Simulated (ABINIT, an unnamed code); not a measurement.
# Cs2LiGaF6 (P-3m1): one start, several treatments of the self-energy

How much does the gap of Cs2LiGaF6 (P-3m1) depend on the approximation to the self-energy?

Main program and level: ABINIT 10.8.3; LDA and many-body steps on it, plane waves.

### 1. Starting point

It takes space group P-3m1 (No. 164, trigonal). Conventional cell: a = 6.249 Å, b = 6.249 Å, c = 5.086 Å, α = 90.00°, β = 90.00°, γ = 120.00°. Nearest to Cs lie 12 F at 3.14 to 3.33 Å. Nearest to Li lie 6 F at 2.01 Å. Nearest to Ga lie 6 F at 1.93 Å. Nearest to F lie 1 Ga at 1.93 Å and 1 Li at 2.01 Å and 4 Cs at 3.14 to 3.33 Å. Farther neighbours and most contacts between anions are not listed.

The cell and positions come from the Crystallography Open Database and are kept as given unless a step says otherwise. Spin-orbit coupling is left out unless a step names it.

### 2. Empty states on the mesh, 3×3×2 mesh, 340 bands

This step: ABINIT 10.8.3; DFT, LDA, plane waves, norm-conserving pseudopotentials.

The sums over transitions need many empty states on a uniform mesh; this step solves for them.

File run.abi:

```
acell 3*1.0 Angstrom
rprim 
  6.248999999972 0.000000000007 0.000000000000
  -3.124499999992 5.411792748221 0.000000000000
  0.000000000000 0.000000000000 5.086000000000
ntypat 4
znucl 55 3 31 9
natom 10
typat 1 1 2 3 4 4 4 4 4 4
xred 
  0.333333333333 0.666666666667 0.269900000000
  0.666666666667 0.333333333333 0.730100000000
  0.000000000000 0.000000000000 0.500000000000
  0.000000000000 0.000000000000 0.000000000000
  0.139000000000 0.278000000000 0.761800000000
  0.722000000000 0.861000000000 0.761800000000
  0.139000000000 0.861000000000 0.761800000000
  0.278000000000 0.139000000000 0.238200000000
  0.861000000000 0.722000000000 0.238200000000
  0.861000000000 0.139000000000 0.238200000000
pp_dirpath "pseudos"
pseudos "Cs.upf, Li.upf, Ga.upf, F.upf"
ecut 45
ngkpt 3 3 2
nshiftk 1
shiftk 0 0 0
kptopt 1
chksymbreak 0
iscf -2
irdden 1
istwfk *1
nband 340
nbdbuf 30
tolwfr 1e-09
nstep 60
prtvol 0
indata_prefix "in"
outdata_prefix "out"
tmpdata_prefix "tmp"
```

Run with:

```
OMP_NUM_THREADS=1 mpirun -n 4 abinit run.abi > log
```

Numbers of over 12 decimals in the logs are rounded to 6 here.

What it wrote:

```text
.Version 10.8.3 of ABINIT. v10.8.2 released Aug 2026.

 Symmetries : space group P-3 m 1 (#164); Bravais hP (primitive hexag.)
[... echo of the input left out ...]
== DATASET  1 ==================================================================
-   mpi_nproc: 4, omp_nthreads: 1 (-1 if OMP is not activated)

--- !DatasetInfo
iteration_state: {dtset: 1, }
dimensions: {natom: 10, nkpt: 6, mband: 340, nsppol: 1, nspinor: 1, nspden: 1, mpw: 16782, }
cutoff_energies: {ecut:  45.0, pawecutdg:  -1.0, }
[...]
2.81895    2.81895    2.83304    2.83306    2.84896    2.84896    2.84905    2.85025
   2.87240    2.87242    2.88174    2.88180    2.88995    2.89399    2.89758    2.89765
   2.90004    2.91622    2.94106    2.94462
 prteigrs : prtvol=0 or 1, do not print more k-points.

== END DATASET(S) ==============================================================
================================================================================

 -outvars: echo values of variables after computation  --------
            nband         340
             nkpt           6
          spgroup         164
 [... the other variables as echoed above ...]

 Calculation completed.
```

Run time: 13 min. Hardware: 4 MPI ranks of Intel Xeon Platinum 8488C (Sapphire Rapids), shared host; peak memory 1.1 GiB; 53 min of CPU time.

This step gave:

- gap: 5.993 eV
- k of the valence top: 0, 0, 0
- k of the conduction bottom: 0, 0, 0
- least direct gap: 5.993 eV
- k points computed: 6
- lowest point of the top converged band, above the valence top: 72.4171 eV

On this mesh the gap is 5.993 eV.

The density comes from a self-consistent run that is not shown.

### 3. Screening, 3×3×2 mesh, 151 bands, screening to 141.5 eV

The RPA dielectric matrix is built and inverted for each q.

This step: RPA screening on LDA, plane waves, norm-conserving pseudopotentials.

run.abi, as its differences from that of step 2:

```diff
@@ -28,10 +28,11 @@
 chksymbreak 0
-iscf -2
-irdden 1
 istwfk *1
-nband 340
-nbdbuf 30
-tolwfr 1e-09
-nstep 60
-prtvol 0
+occopt 1
+irdwfk 1
+optdriver 3
+nband 151
+ecuteps 5.2
+inclvkb 2
+awtr 1
+symchi 1
 indata_prefix "in"
```

What it wrote:

```text
.Version 10.8.3 of ABINIT. v10.8.2 released Aug 2026.

 Symmetries : space group P-3 m 1 (#164); Bravais hP (primitive hexag.)
[... echo of the input left out ...]
== DATASET  1 ==================================================================
-   mpi_nproc: 4, omp_nthreads: 1 (-1 if OMP is not activated)

--- !DatasetInfo
iteration_state: {dtset: 1, }
dimensions: {natom: 10, nkpt: 6, mband: 151, nsppol: 1, nspinor: 1, nspden: 1, mpw: 16782, }
cutoff_energies: {ecut:  45.0, pawecutdg:  -1.0, }
electrons: {nelect:   8.40000000E+01, charge:   0.00000000E+00, occopt:   1.00000000E+00, tsmear:   1.00000000E-02, }

 SCREENING: Calculation of the susceptibility and dielectric matrices

 Based on a program developped by R.W. Godby, V. Olevano, G. Onida, and L. Reining.
 Incorporated in ABINIT by V. Olevano, G.-M. Rignanese, and M. Torrent.
.Using double precision arithmetic ; gwpc =  8

[... cell and pseudopotentials left out ...]
--------------------------------------------------------------------------------

 ==== K-mesh for the wavefunctions ====
 Number of points in the irreducible wedge :     6
[... list of points left out ...]
 Together with 12 symmetry operations and time-reversal symmetry
 yields    18 points in the full Brillouin Zone.

 ==== Q-mesh for the screening function ====
 Number of points in the irreducible wedge :     6
[... list of points left out ...]
 Together with 12 symmetry operations and time-reversal symmetry
 yields    18 points in the full Brillouin Zone.

 setmesh: FFT mesh size selected  =    45x   45x   40
          total number of points  =        81000

 vcoul_init : cutoff-mode = AUXILIARY_FUNCTION
 q-points for optical limit:   1
     1)      0.000010    0.000020    0.000030

- screening: taking advantage of time-reversal symmetry
- Maximum band index for partially occupied states nbvw = 42
- Remaining bands to be divided among processors   nbcw = 109
- Number of bands treated by each node ~27

 Number of electrons calculated from density =   84.0000; Expected =   84.0000
 average of density, n =  0.072369
 r_s =    1.4886
 omega_plasma =   25.9497 [eV]

 calculating chi0 at frequencies [eV] :
  1    0.000000E+00    0.000000E+00
  2    0.000000E+00    2.594973E+01

--------------------------------------------------------------------------------
  q-point number  1        q = ( 0.000000, 0.000000, 0.000000) [r.l.u.]
--------------------------------------------------------------------------------
[... chi0 elements left out ...]
 For q-point:  0.000010 0.000020 0.000030
  dielectric constant =   2.1900
  dielectric constant without local fields =   2.4625

  Average fulfillment of the sum rule on Im[epsilon] for q-point    1 :     35.05  [%]
[... wings left out ...]
  q-point number  2        q = ( 0.333333, 0.000000, 0.000000) [r.l.u.]
--------------------------------------------------------------------------------
[... chi0 elements left out ...]
  Average fulfillment of the sum rule on Im[epsilon] for q-point    2 :     41.78  [%]

 [... 4 further q-points ...]
```

The job ended after 4.6 min (4 MPI ranks; peak memory 4.2 GiB; 18 min of CPU time).

Numbers from this step:

- ε∞ with local fields, on this mesh, along the program's q direction: 2.19
- the same without local fields: 2.462
- plasma frequency: 25.95 eV
- plane waves in the screening matrix: 645

Local fields lower ε∞ by 11 %. On a Γ-centred mesh this coarse the value itself is usually too large, while a short band sum pulls it down.

### 4. G0W0, Godby-Needs plasmon pole

The self-energy is evaluated for the states that the input lists, and the levels follow from it, in one-shot runs by the linearised quasiparticle equation.

This step: G0W0 on LDA, plane waves, norm-conserving pseudopotentials.

run.abi, as its differences from that of step 3:

```diff
@@ -31,8 +31,15 @@
 irdwfk 1
-optdriver 3
+optdriver 4
 nband 151
+gwcalctyp 0
+ecutsigx 45
+symsigma 1
+nkptgw 1
+kptgw 
+  0.0000000000 0.0000000000 0.0000000000
+bdgw 
+  40 44
 ecuteps 5.2
-inclvkb 2
-awtr 1
-symchi 1
+irdscr 1
+ppmodel 1
 indata_prefix "in"
```

What it wrote:

```text
.Version 10.8.3 of ABINIT. v10.8.2 released Aug 2026.

 Symmetries : space group P-3 m 1 (#164); Bravais hP (primitive hexag.)
[... echo of the input left out ...]
== DATASET  1 ==================================================================
-   mpi_nproc: 4, omp_nthreads: 1 (-1 if OMP is not activated)

--- !DatasetInfo
iteration_state: {dtset: 1, }
dimensions: {natom: 10, nkpt: 6, mband: 151, nsppol: 1, nspinor: 1, nspden: 1, mpw: 16782, }
cutoff_energies: {ecut:  45.0, pawecutdg:  -1.0, }
electrons: {nelect:   8.40000000E+01, charge:   0.00000000E+00, occopt:   1.00000000E+00, tsmear:   1.00000000E-02, }

 SIGMA: Calculation of the GW corrections

 Based on a program developped by R.W. Godby, V. Olevano, G. Onida, and L. Reining.
 Incorporated in ABINIT by V. Olevano, G.-M. Rignanese, and M. Torrent.
.Using double precision arithmetic ; gwpc =  8

[... cell and pseudopotentials left out ...]
--------------------------------------------------------------------------------

 ==== K-mesh for the wavefunctions ====
 Number of points in the irreducible wedge :     6
[... list of points left out ...]
 Together with 12 symmetry operations and time-reversal symmetry
 yields    18 points in the full Brillouin Zone.

 ==== Q-mesh for screening function ====
 Number of points in the irreducible wedge :     6
[... list of points left out ...]
 Together with 12 symmetry operations and time-reversal symmetry
 yields    18 points in the full Brillouin Zone.

 vcoul_init : cutoff-mode = AUXILIARY_FUNCTION
 q-points for optical limit:   1
     1)      0.000010    0.000020    0.000030
 setmesh: FFT mesh size selected  =    64x   64x   60
          total number of points  =       245760

 Number of electrons calculated from density =   84.0000; Expected =   84.0000
 average of density, n =  0.072369
 r_s =    1.4886
 omega_plasma =   25.9497 [eV]

 === KS Band Gaps ===
  >>>> For spin  1
   Minimum direct gap =   5.9934 [eV], located at k-point      :   0.0000  0.0000  0.0000
   Fundamental gap    =   5.9934 [eV], Top of valence bands at :   0.0000  0.0000  0.0000
                                       Bottom of conduction at :   0.0000  0.0000  0.0000
 SIGMA fundamental parameters:
 PLASMON POLE MODEL  1
 number of plane-waves for SigmaX                16679
 number of plane-waves for SigmaC and W            645
 number of plane-waves for wavefunctions         16679
 number of bands                                   151
 number of independent spin polarizations            1
 number of spinorial components                      1
 number of k-points in IBZ                           6
 number of q-points in IBZ                           6
 number of symmetry operations                      12
 number of k-points in BZ                           18
 number of q-points in BZ                           18
 number of frequencies for dSigma/dE                 9
 frequency step for dSigma/dE [eV]                0.25
 number of omega for Sigma on real axis              0
 max omega for Sigma on real axis  [eV]           0.00
 zcut for avoiding poles [eV]                     0.10

 EPSILON^-1 parameters (SCR file):
 dimension of the eps^-1 matrix on file            645
 dimension of the eps^-1 matrix used               645
 number of plane-waves for wavefunctions         16679
 number of bands                                   151
 number of q-points in IBZ                           6
 number of frequencies                               2
 number of real frequencies                          1
 number of imag frequencies                          1

 matrix elements of self-energy operator (all in [eV])

 Perturbative Calculation

--- !SelfEnergy_ee
iteration_state: {dtset: 1, }
kpoint     : [   0.000,    0.000,    0.000, ]
spin       : 1
KS_gap     :    5.993
QP_gap     :   10.077
Delta_QP_KS:    4.083
data: !SigmaeeData |
     Band     E0 <VxcDFT>   SigX SigC(E0)      Z dSigC/dE  Sig(E)    E-E0       E
       40  -0.751 -22.267 -30.024   5.464   0.798  -0.253 -24.097  -1.830  -2.581
       41  -0.751 -22.267 -30.024   5.464   0.798  -0.253 -24.097  -1.830  -2.581
       42  -0.612 -22.365 -30.250   5.604   0.795  -0.257 -24.180  -1.814  -2.426
       43   5.381 -12.794  -7.850  -2.352   0.876  -0.142 -10.525   2.269   7.650
       44   7.752  -8.880  -4.161  -2.580   0.887  -0.128  -6.983   1.896   9.648

== END DATASET(S) ==============================================================
================================================================================

 -outvars: echo values of variables after computation  --------
           etotal      0.0000000000E+00
            nband         151
             nkpt           6
          spgroup         164
 [... the other variables as echoed above ...]

 Calculation completed.
```

The job ended after 25 s (4 MPI ranks; peak memory 2.5 GiB; 98 s of CPU time).

This step gave:

| Property | Result |
| --- | --- |
| G0W0 gap on the points computed | 10.08 eV |
| starting gap on the mesh | 5.993 eV |
| k of the valence top | 0, 0, 0 |
| k of the conduction bottom | 0, 0, 0 |
| Z at the valence top | 0.795 |
| Z at the conduction bottom | 0.876 |
| least direct G0W0 gap on the computed points | 10.08 eV |

The gap on the mesh goes from 5.99 eV to 10.08 eV, a correction of +4.08 eV.

### 5. G0W0, Engel-Farid plasmon pole

run.abi, as its differences from that of step 4:

```diff
@@ -43,3 +43,3 @@
 irdscr 1
-ppmodel 1
+ppmodel 4
 indata_prefix "in"
```

What it wrote:

```text
.Version 10.8.3 of ABINIT. v10.8.2 released Aug 2026.

 Symmetries : space group P-3 m 1 (#164); Bravais hP (primitive hexag.)
[... echo of the input left out ...]
== DATASET  1 ==================================================================
-   mpi_nproc: 4, omp_nthreads: 1 (-1 if OMP is not activated)

--- !DatasetInfo
iteration_state: {dtset: 1, }
dimensions: {natom: 10, nkpt: 6, mband: 151, nsppol: 1, nspinor: 1, nspden: 1, mpw: 16782, }
cutoff_energies: {ecut:  45.0, pawecutdg:  -1.0, }
electrons: {nelect:   8.40000000E+01, charge:   0.00000000E+00, occopt:   1.00000000E+00, tsmear:   1.00000000E-02, }

 SIGMA: Calculation of the GW corrections

 Based on a program developped by R.W. Godby, V. Olevano, G. Onida, and L. Reining.
 Incorporated in ABINIT by V. Olevano, G.-M. Rignanese, and M. Torrent.
.Using double precision arithmetic ; gwpc =  8

[... cell and pseudopotentials left out ...]
--------------------------------------------------------------------------------

 ==== K-mesh for the wavefunctions ====
 Number of points in the irreducible wedge :     6
[... list of points left out ...]
 Together with 12 symmetry operations and time-reversal symmetry
 yields    18 points in the full Brillouin Zone.

 ==== Q-mesh for screening function ====
 Number of points in the irreducible wedge :     6
[... list of points left out ...]
 Together with 12 symmetry operations and time-reversal symmetry
 yields    18 points in the full Brillouin Zone.

 vcoul_init : cutoff-mode = AUXILIARY_FUNCTION
 q-points for optical limit:   1
     1)      0.000010    0.000020    0.000030
 setmesh: FFT mesh size selected  =    64x   64x   60
          total number of points  =       245760

 Number of electrons calculated from density =   84.0000; Expected =   84.0000
[...]
number of q-points in IBZ                           6
 number of symmetry operations                      12
 number of k-points in BZ                           18
 number of q-points in BZ                           18
 number of frequencies for dSigma/dE                 9
 frequency step for dSigma/dE [eV]                0.25
 number of omega for Sigma on real axis              0
 max omega for Sigma on real axis  [eV]           0.00
 zcut for avoiding poles [eV]                     0.10

 EPSILON^-1 parameters (SCR file):
 dimension of the eps^-1 matrix on file            645
 dimension of the eps^-1 matrix used               645
 number of plane-waves for wavefunctions         16679
 number of bands                                   151
 number of q-points in IBZ                           6
 number of frequencies                               2
 number of real frequencies                          1
 number of imag frequencies                          1

 matrix elements of self-energy operator (all in [eV])

 Perturbative Calculation

--- !SelfEnergy_ee
iteration_state: {dtset: 1, }
kpoint     : [   0.000,    0.000,    0.000, ]
spin       : 1
KS_gap     :    5.993
QP_gap     :   10.084
Delta_QP_KS:    4.091
data: !SigmaeeData |
     Band     E0 <VxcDFT>   SigX SigC(E0)      Z dSigC/dE  Sig(E)    E-E0       E
       40  -0.751 -22.267 -30.024   5.499   0.819  -0.220 -24.118  -1.851  -2.601
       41  -0.751 -22.267 -30.024   5.499   0.819  -0.220 -24.118  -1.851  -2.601
       42  -0.612 -22.365 -30.250   5.640   0.817  -0.224 -24.200  -1.834  -2.447
       43   5.381 -12.794  -7.850  -2.402   0.888  -0.127 -10.538   2.257   7.638
       44   7.752  -8.880  -4.161  -2.623   0.896  -0.117  -7.002   1.877   9.629

== END DATASET(S) ==============================================================
================================================================================

 -outvars: echo values of variables after computation  --------
           etotal      0.0000000000E+00
            nband         151
             nkpt           6
          spgroup         164
 [... the other variables as echoed above ...]

 Calculation completed.
```

Wall time 22 s (4 MPI ranks); peak memory 2.3 GiB; 85 s of CPU time.

This step gave:

| Property | Result |
| --- | --- |
| G0W0 gap on the points computed | 10.09 eV |
| starting gap on the mesh | 5.993 eV |
| k of the valence top | 0, 0, 0 |
| k of the conduction bottom | 0, 0, 0 |
| Z at the valence top | 0.817 |
| Z at the conduction bottom | 0.888 |
| least direct G0W0 gap on the computed points | 10.09 eV |

Against G0W0 in ABINIT (3×3×2 mesh, 151 bands, screening to 141.5 eV, Godby-Needs plasmon pole), the gap moves by +0.009 eV.

### 6. G0W0, von der Linden-Horsch plasmon pole

run.abi, as its differences from that of step 5:

```diff
@@ -43,3 +43,3 @@
 irdscr 1
-ppmodel 4
+ppmodel 3
 indata_prefix "in"
```

What it wrote:

```text
.Version 10.8.3 of ABINIT. v10.8.2 released Aug 2026.

 Symmetries : space group P-3 m 1 (#164); Bravais hP (primitive hexag.)
[... echo of the input left out ...]
== DATASET  1 ==================================================================
-   mpi_nproc: 4, omp_nthreads: 1 (-1 if OMP is not activated)

--- !DatasetInfo
iteration_state: {dtset: 1, }
dimensions: {natom: 10, nkpt: 6, mband: 151, nsppol: 1, nspinor: 1, nspden: 1, mpw: 16782, }
cutoff_energies: {ecut:  45.0, pawecutdg:  -1.0, }
[...]
42  -0.612 -22.365 -30.250   5.569   0.891  -0.122 -24.430  -2.065  -2.677
       43   5.381 -12.794  -7.850  -2.465   0.928  -0.077 -10.493   2.301   7.682
       44   7.752  -8.880  -4.161  -2.739   0.936  -0.069  -7.027   1.853   9.604

== END DATASET(S) ==============================================================
================================================================================

 -outvars: echo values of variables after computation  --------
           etotal      0.0000000000E+00
            nband         151
             nkpt           6
          spgroup         164
 [... the other variables as echoed above ...]

 Calculation completed.
```

The job ended after 24 s (4 MPI ranks; peak memory 2.3 GiB).

Numbers from this step:

```
G0W0 gap on the points computed              : 10.36 eV
starting gap on the mesh                     : 5.993 eV
k of the valence top                         : 0, 0, 0
k of the conduction bottom                   : 0, 0, 0
least direct G0W0 gap on the computed points : 10.36 eV
```

Against G0W0 in ABINIT (3×3×2 mesh, 151 bands, screening to 141.5 eV, Godby-Needs plasmon pole), the gap moves by +0.283 eV.

(Part 1 of 2 ends here.)

[Paths, hosts, dates, memory and timing lines, banners, echoed tables and standing remarks are left out of the program output.]

[Logs are printed without paths, hosts, clocks, repeated set-up lines and the standing remarks that a program may print on its own settings, such as how far it seeks lower states.]

[Runs of the session that timed out or met a known fault of the program may be left out.]

[Hosts, paths, dates, database ids (printed as entryN), source tags and the programs' standing remarks are cut or masked in the printed files.]

[G0W0 gaps are taken among the corrected bands and points alone; a level outside them can change the order at an edge.]

[Where the unnamed code stands beside ABINIT at settings called matched, ABINIT's density can come from a denser mesh and the files from another edition; pairs whose starting gaps differed by over 0.03 eV were left out, so agreement reads better than it is.]
